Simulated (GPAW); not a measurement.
**Bi2S2O (P4/nmm): changed settings of a GW run in GPAW**

A base run on Bi2S2O (P4/nmm), then changed inputs.

Calculated with GPAW 26.7.0; LDA and many-body steps on it, plane waves.

## Step 1: The structure

The structure is tetragonal, space group P4/nmm (No. 129). Conventional cell: a = 3.954 Å, b = 3.954 Å, c = 14.051 Å, α = 90.00°, β = 90.00°, γ = 90.00°. Bi has 5 S at 2.52 to 2.82 Å nearest. Bi has 4 O at 2.34 Å and 4 S at 3.12 Å nearest. Nearest to S lie 4 Bi at 2.82 Å. Nearest to S lie 5 Bi at 2.52 to 3.12 Å. O has 4 Bi at 2.34 Å nearest. Farther neighbours and most contacts between anions are not listed.

Structure file:

```
Bi S O
1.0
     3.95410    0.00000    0.00000
     0.00000    3.95410    0.00000
     0.00000    0.00000   14.05058
Bi S O
4 4 2
Direct
  0.00000 0.50000 0.86650
  0.50000 0.00000 0.13350
  0.50000 0.00000 0.58909
  0.00000 0.50000 0.41091
  0.50000 0.00000 0.89431
  0.00000 0.50000 0.10569
  0.00000 0.50000 0.68749
  0.50000 0.00000 0.31251
  0.00000 0.00000 0.50000
  0.50000 0.50000 0.50000
```

The cell and positions are those that the Materials Project relaxed with its own functionals (PBE, PBE+U or r2SCAN), kept fixed. Spin-orbit coupling is left out unless a step names it.

## Step 2: Base

This step: GPAW 26.7.0; G0W0 on LDA, plane waves, PAW.

Now the one-shot GW correction: screening in the RPA, then the self-energy of the levels asked for.

File run.py:

```python
import json
import numpy as np
from gpaw.mpi import world
from gpaw.response.g0w0 import G0W0

gw = G0W0('full.gpw',
    filename='gw',
    kpts=[0, 3],
    bands=(46, 50),
    ecut=60,
    nbands=231,
    integrate_gamma='WS',
    ppa=True)
gw.calculate()
res = {mode: {k: v for k, v in r.items() if k != 'sigma_eskwn'}
       for mode, r in gw.all_results.items()}

if world.rank == 0:
    with open('result.json', 'w') as f:
        json.dump(res, f, default=lambda x: x.tolist())
```

On the command line:

```bash
mpirun -n 8 gpaw python run.py
```

Numbers of over 12 decimals in the logs are rounded to 6 here.

The program printed:

```text
Using integrator: PointIntegrator
FrequencyGridDescriptor(from 0.000+0.000j to 0.000+27.211j eV, 2 points)
Nonperiodic BCs:  [False False False]
Using integrator: PointIntegrator
FrequencyGridDescriptor(from 0.000+0.000j to 0.000+27.211j eV, 2 points)
Nonperiodic BCs:  [False False False]
  ___  _ _ _
 |   || | | |
 | | || | | |
 |__ ||_____|
 |___|

BZ k-points: Symmetries present (total): 8

  [... matrices ...]
16 k-points: 4 x 4 x 1 Monkhorst-Pack grid + [1/8,1/8,0.000000]
6 k-points in the irreducible part of the Brillouin zone
       k-points in crystal coordinates                weights
   0:     0.00000000    0.00000000    0.00000000          1/16
   1:     0.25000000    0.00000000    0.00000000          4/16
   2:     0.25000000    0.25000000    0.00000000          4/16
   3:     0.50000000    0.00000000    0.00000000          2/16
   4:     0.50000000    0.25000000    0.00000000          4/16
   5:     0.50000000    0.50000000    0.00000000          1/16

Distributing spins, k-points and bands (1 x 2 x 4) over 8 processes
Number of blocks: 1

Quasi particle states:
k-points (IBZ indices): [0, 3]
Band range: (46, 50)
  [... matrices ...]
Computational parameters:
Plane wave cut-off: 60 eV
Number of bands: 231
Coulomb cutoff: None
Broadening: 0.1 eV

fxc modes: GW
Kernel: RPA
Using Godby-Needs plasmon-pole approximation:
  Fitting energy: i*E0, E0 = 1.000 Hartree
Summing all q:

Calculating screened Coulomb potential
No Coulomb truncation
FrequencyGridDescriptor(from 0.000+0.000j to 0.000+27.211j eV, 2 points)
Removing empty qpoint cache files...

Calculating chi0 body with:
    Ground state adapter containing:
    Number of spins: 1
    Number of kpoints: 16
    Number of irreducible kpoints: 6
    Number of completely occupied states: 48
    Number of partially occupied states: 48
    Occupied states memory: 33.75 M / cpu

    Linear response parametrization:
    q_c: [0.0, 0.0, 0.0]
    Number of frequency points: 2
    Planewave cutoff: 60.0
    Number of bands: 231
    Number of planewaves: 245
    Broadening (eta): 1e-06
    comm.size: 8
    kncomm.size: 8
    blockcomm.size: 1

    Memory estimate of potentially large arrays:
        chi0_wGG: 1.831818 M / cpu
Integrating chi0 body.

Symmetries of q_c:
    Direct symmetries (Uq -> q): 8
    Indirect symmetries (TUq -> q): 8
In total 16 allowed symmetries.

  [... matrices ...]
6 groups of equivalent kpoints. 62.5% reduction.

Integral kind: response function
Integrating chi0 head and wings.

Symmetries of q_c:
    Direct symmetries (Uq -> q): 8
    Indirect symmetries (TUq -> q): 8
In total 16 allowed symmetries.

  [... matrices ...]
6 groups of equivalent kpoints. 62.5% reduction.

Integral kind: response function wings

Calculating chi0 body with:
    Ground state adapter containing:
    Number of spins: 1
    Number of kpoints: 16
    Number of irreducible kpoints: 6
    Number of completely occupied states: 48
    Number of partially occupied states: 48
    Occupied states memory: 33.75 M / cpu

    Linear response parametrization:
    q_c: [0.25, 0.0, 0.0]
[... the further q-points ...]

Results:
f:      Occupation numbers
eps:     KS-eigenvalues [eV]
vxc:     KS vxc [eV]
exx:     Exact exchange [eV]
sigma:   Self-energies [eV]
dsigma:  Self-energy derivatives
Z:       Renormalization factors
qp:      QP-energies [eV]

k-point 0 (0): (0.000, 0.000, 0.000)                GW
band       f     eps     vxc     exx   sigma  dsigma       Z      qp
                                                                   GW
  46   1.000   4.795 -15.347 -18.136   2.867  -0.313   0.762   4.854
  47   1.000   4.795 -15.347 -18.136   2.867  -0.313   0.762   4.854
  48   0.000   6.865 -13.713  -9.643  -3.166  -0.234   0.811   7.597
  49   0.000   7.580 -14.135  -9.863  -3.170  -0.239   0.807   8.470

k-point 1 (3): (0.500, 0.000, 0.000)                GW
band       f     eps     vxc     exx   sigma  dsigma       Z      qp
                                                                   GW
  46   1.000   5.576 -16.446 -17.176   1.357  -0.273   0.786   6.069
  47   1.000   5.576 -16.446 -17.176   1.357  -0.273   0.786   6.069
  48   0.000   6.459 -14.569 -11.338  -2.379  -0.254   0.798   7.138
  49   0.000   6.459 -14.569 -11.338  -2.380  -0.254   0.798   7.138
```

The job ended after 1.7 min (8 MPI ranks of Arm Neoverse V1, shared host; peak memory 6.2 GiB).

This step gave:

* G0W0 gap on the points computed: 1.069 eV
* least direct G0W0 gap on the computed points: 1.069 eV
* Z at the valence top: 0.7856
* Z at the conduction bottom: 0.7977
* starting gap on the mesh: 0.8826 eV
* k of the valence top: 0.5, 0, 0
* k of the conduction bottom: 0.5, 0, 0

The gap on the mesh goes from 0.88 eV to 1.07 eV, a correction of +0.19 eV.

## Step 3: Treatment of q = 0

Edit run.py of step 2 so:

```diff
@@ -9,5 +9,5 @@
     bands=(46, 50),
-    ecut=60,
-    nbands=231,
-    integrate_gamma='WS',
+    ecut=80,
+    nbands=356,
+    integrate_gamma='reciprocal',
     ppa=True)
```

On the command line:

```bash
mpirun -n 8 gpaw python run.py
```

The program printed:

```text
Using integrator: PointIntegrator
FrequencyGridDescriptor(from 0.000+0.000j to 0.000+27.211j eV, 2 points)
Nonperiodic BCs:  [False False False]
Using integrator: PointIntegrator
FrequencyGridDescriptor(from 0.000+0.000j to 0.000+27.211j eV, 2 points)
Nonperiodic BCs:  [False False False]
  ___  _ _ _
 |   || | | |
 | | || | | |
 |__ ||_____|
 |___|

BZ k-points: Symmetries present (total): 8

  [... matrices ...]
16 k-points: 4 x 4 x 1 Monkhorst-Pack grid + [1/8,1/8,0.000000]
6 k-points in the irreducible part of the Brillouin zone
       k-points in crystal coordinates                weights
   0:     0.00000000    0.00000000    0.00000000          1/16
   1:     0.25000000    0.00000000    0.00000000          4/16
   2:     0.25000000    0.25000000    0.00000000          4/16
   3:     0.50000000    0.00000000    0.00000000          2/16
   4:     0.50000000    0.25000000    0.00000000          4/16
   5:     0.50000000    0.50000000    0.00000000          1/16

Distributing spins, k-points and bands (1 x 2 x 4) over 8 processes
Number of blocks: 1

Quasi particle states:
k-points (IBZ indices): [0, 3]
Band range: (46, 50)
  [... matrices ...]
Computational parameters:
Plane wave cut-off: 80 eV
Number of bands: 356
Coulomb cutoff: None
Broadening: 0.1 eV

fxc modes: GW
Kernel: RPA
Using Godby-Needs plasmon-pole approximation:
  Fitting energy: i*E0, E0 = 1.000 Hartree
Summing all q:

Calculating screened Coulomb potential
No Coulomb truncation
FrequencyGridDescriptor(from 0.000+0.000j to 0.000+27.211j eV, 2 points)
Removing empty qpoint cache files...

Calculating chi0 body with:
    Ground state adapter containing:
    Number of spins: 1
    Number of kpoints: 16
    Number of irreducible kpoints: 6
    Number of completely occupied states: 48
[...]
Number of frequency points: 2
    Planewave cutoff: 80.0
    Number of bands: 356
    Number of planewaves: 341
    Broadening (eta): 1e-06
    comm.size: 8
    kncomm.size: 8
    blockcomm.size: 1

    Memory estimate of potentially large arrays:
        chi0_wGG: 3.548615 M / cpu
Integrating chi0 body.

Symmetries of q_c:
    Direct symmetries (Uq -> q): 8
    Indirect symmetries (TUq -> q): 8
In total 16 allowed symmetries.

  [... matrices ...]
6 groups of equivalent kpoints. 62.5% reduction.

Integral kind: response function
Integrating chi0 head and wings.

Symmetries of q_c:
    Direct symmetries (Uq -> q): 8
    Indirect symmetries (TUq -> q): 8
In total 16 allowed symmetries.

  [... matrices ...]
6 groups of equivalent kpoints. 62.5% reduction.

Integral kind: response function wings

Calculating chi0 body with:
    Ground state adapter containing:
    Number of spins: 1
    Number of kpoints: 16
    Number of irreducible kpoints: 6
    Number of completely occupied states: 48
    Number of partially occupied states: 48
    Occupied states memory: 33.75 M / cpu

    Linear response parametrization:
[... the further q-points ...]

Results:
f:      Occupation numbers
eps:     KS-eigenvalues [eV]
vxc:     KS vxc [eV]
exx:     Exact exchange [eV]
sigma:   Self-energies [eV]
dsigma:  Self-energy derivatives
Z:       Renormalization factors
qp:      QP-energies [eV]

k-point 0 (0): (0.000, 0.000, 0.000)                GW
band       f     eps     vxc     exx   sigma  dsigma       Z      qp
                                                                   GW
  46   1.000   4.795 -15.347 -18.136   2.550  -0.311   0.763   4.612
  47   1.000   4.795 -15.347 -18.136   2.550  -0.311   0.763   4.612
  48   0.000   6.865 -13.713  -9.643  -3.253  -0.231   0.812   7.528
[...]
k-point 1 (3): (0.500, 0.000, 0.000)                GW
band       f     eps     vxc     exx   sigma  dsigma       Z      qp
                                                                   GW
[...]
48   0.000   6.459 -14.569 -11.338  -2.557  -0.251   0.799   6.998
  49   0.000   6.459 -14.569 -11.338  -2.557  -0.251   0.799   6.998
```

The job ended after 3.8 min (8 MPI ranks; peak memory 7.1 GiB; 27 min of CPU time).

This step gave:

```
G0W0 gap on the points computed              : 1.153 eV
least direct G0W0 gap on the computed points : 1.153 eV
Z at the valence top                         : 0.7867
Z at the conduction bottom                   : 0.7994
starting gap on the mesh                     : 0.8826 eV
k of the valence top                         : 0.5, 0, 0
k of the conduction bottom                   : 0.5, 0, 0
```

Against G0W0 in GPAW (4×4×1 mesh, 231 bands, screening to 60 eV, Godby-Needs plasmon pole), the gap moves by +0.084 eV.

## Step 4: No empty band in the sums

Edit run.py of step 3 so:

```diff
@@ -10,4 +10,4 @@
     ecut=80,
-    nbands=356,
-    integrate_gamma='reciprocal',
+    nbands=48,
+    integrate_gamma='WS',
     ppa=True)
```

On the command line:

```bash
mpirun -n 8 gpaw python run.py
```

The program printed:

```text
Using integrator: PointIntegrator
FrequencyGridDescriptor(from 0.000+0.000j to 0.000+27.211j eV, 2 points)
Nonperiodic BCs:  [False False False]
Using integrator: PointIntegrator
FrequencyGridDescriptor(from 0.000+0.000j to 0.000+27.211j eV, 2 points)
Nonperiodic BCs:  [False False False]
  ___  _ _ _
 |   || | | |
 | | || | | |
 |__ ||_____|
 |___|

BZ k-points: Symmetries present (total): 8

  [... matrices ...]
16 k-points: 4 x 4 x 1 Monkhorst-Pack grid + [1/8,1/8,0.000000]
6 k-points in the irreducible part of the Brillouin zone
       k-points in crystal coordinates                weights
   0:     0.00000000    0.00000000    0.00000000          1/16
   1:     0.25000000    0.00000000    0.00000000          4/16
   2:     0.25000000    0.25000000    0.00000000          4/16
   3:     0.50000000    0.00000000    0.00000000          2/16
   4:     0.50000000    0.25000000    0.00000000          4/16
   5:     0.50000000    0.50000000    0.00000000          1/16

Distributing spins, k-points and bands (1 x 2 x 4) over 8 processes
Number of blocks: 1

Quasi particle states:
k-points (IBZ indices): [0, 3]
Band range: (46, 50)
  [... matrices ...]
Computational parameters:
Plane wave cut-off: 80 eV
Number of bands: 48
Coulomb cutoff: None
Broadening: 0.1 eV

fxc modes: GW
Kernel: RPA
Using Godby-Needs plasmon-pole approximation:
  Fitting energy: i*E0, E0 = 1.000 Hartree
Summing all q:

Calculating screened Coulomb potential
No Coulomb truncation
FrequencyGridDescriptor(from 0.000+0.000j to 0.000+27.211j eV, 2 points)
Removing empty qpoint cache files...

Calculating chi0 body with:
    Ground state adapter containing:
    Number of spins: 1
    Number of kpoints: 16
    Number of irreducible kpoints: 6
    Number of completely occupied states: 48
[...]
Number of frequency points: 2
    Planewave cutoff: 80.0
    Number of bands: 48
    Number of planewaves: 341
    Broadening (eta): 1e-06
    comm.size: 8
    kncomm.size: 8
    blockcomm.size: 1

    Memory estimate of potentially large arrays:
        chi0_wGG: 3.548615 M / cpu
Integrating chi0 body.

Symmetries of q_c:
    Direct symmetries (Uq -> q): 8
    Indirect symmetries (TUq -> q): 8
In total 16 allowed symmetries.

  [... matrices ...]
6 groups of equivalent kpoints. 62.5% reduction.

Integral kind: response function
Integrating chi0 head and wings.

Symmetries of q_c:
    Direct symmetries (Uq -> q): 8
    Indirect symmetries (TUq -> q): 8
In total 16 allowed symmetries.

  [... matrices ...]
6 groups of equivalent kpoints. 62.5% reduction.

Integral kind: response function wings

Calculating chi0 body with:
    Ground state adapter containing:
    Number of spins: 1
    Number of kpoints: 16
    Number of irreducible kpoints: 6
    Number of completely occupied states: 48
    Number of partially occupied states: 48
    Occupied states memory: 33.75 M / cpu

    Linear response parametrization:
[... the further q-points ...]

Results:
f:      Occupation numbers
eps:     KS-eigenvalues [eV]
vxc:     KS vxc [eV]
exx:     Exact exchange [eV]
sigma:   Self-energies [eV]
dsigma:  Self-energy derivatives
Z:       Renormalization factors
qp:      QP-energies [eV]

k-point 0 (0): (0.000, 0.000, 0.000)                GW
band       f     eps     vxc     exx   sigma  dsigma       Z      qp
                                                                   GW
  46   1.000   4.795 -15.347 -18.136     nan     nan     nan     nan
  47   1.000   4.795 -15.347 -18.136     nan     nan     nan     nan
  48   0.000   6.865 -13.713  -9.643     nan     nan     nan     nan
[...]
k-point 1 (3): (0.500, 0.000, 0.000)                GW
band       f     eps     vxc     exx   sigma  dsigma       Z      qp
                                                                   GW
[...]
48   0.000   6.459 -14.569 -11.338     nan     nan     nan     nan
  49   0.000   6.459 -14.569 -11.338     nan     nan     nan     nan
```

Elapsed: 52 s, on 8 MPI ranks; peak memory 4.5 GiB; 4.7 min of CPU time.

The run ended normally, though the input holds a fault or crude settings.

The fault put into this input: no empty band in the sums.

## Step 5: Side by side

Times are wall times on 8 MPI ranks of Arm Neoverse V1, shared host, good to a factor of about two.

```
               run   mesh  bands  screening cutoff (eV)  DFT gap (eV)  gap on the mesh (eV)  direct (eV)     time
              base  4×4×1    231                     60         0.883                 1.069        1.069  1.7 min
treatment of q = 0  4×4×1    356                     80         0.883                 1.153        1.153  3.8 min
```

## Step 6: Summary of results

```json
{"base": "1.069 eV", "treatment of q = 0": "1.153 eV", "known limits": "not at the basis limit; no spin-orbit coupling; coarse k mesh"}
```

**Reading.** Treatment of q = 0: +0.084 eV against base (keys changed: ecut_chi, nbands and integrate_gamma; the shift is their joint effect). Bands and cutoff are finite, so the gap is not at the basis limit. The miss can reach some tenths of an eV and take either sign; the mesh is an error of its own. These stock PAW sets were not made for GW. In the G0W0 runs levels were corrected at 2 k points alone, so a gap called «on the mesh» is the least over those, and an edge elsewhere would be missed. The 4×4×1 mesh is coarse for this cell, which bears on the long-range parts of exchange and screening. Where an edge is built on 6p states of lead, bismuth or thallium, scalar-relativistic gaps usually stand too wide, by a few tenths to over one eV. The many-body steps are scalar-relativistic: spin-orbit coupling is not in them.

[Paths, hosts, dates, memory and timing lines, banners, echoed tables and standing remarks are left out of the program output.]

[Logs are printed without paths, hosts, clocks, repeated set-up lines and the standing remarks that a program may print on its own settings, such as how far it seeks lower states.]

[Runs of the session that timed out or met a known fault of the program may be left out.]

[Hosts, paths, dates, database ids (printed as entryN), source tags and the programs' standing remarks are cut or masked in the printed files.]
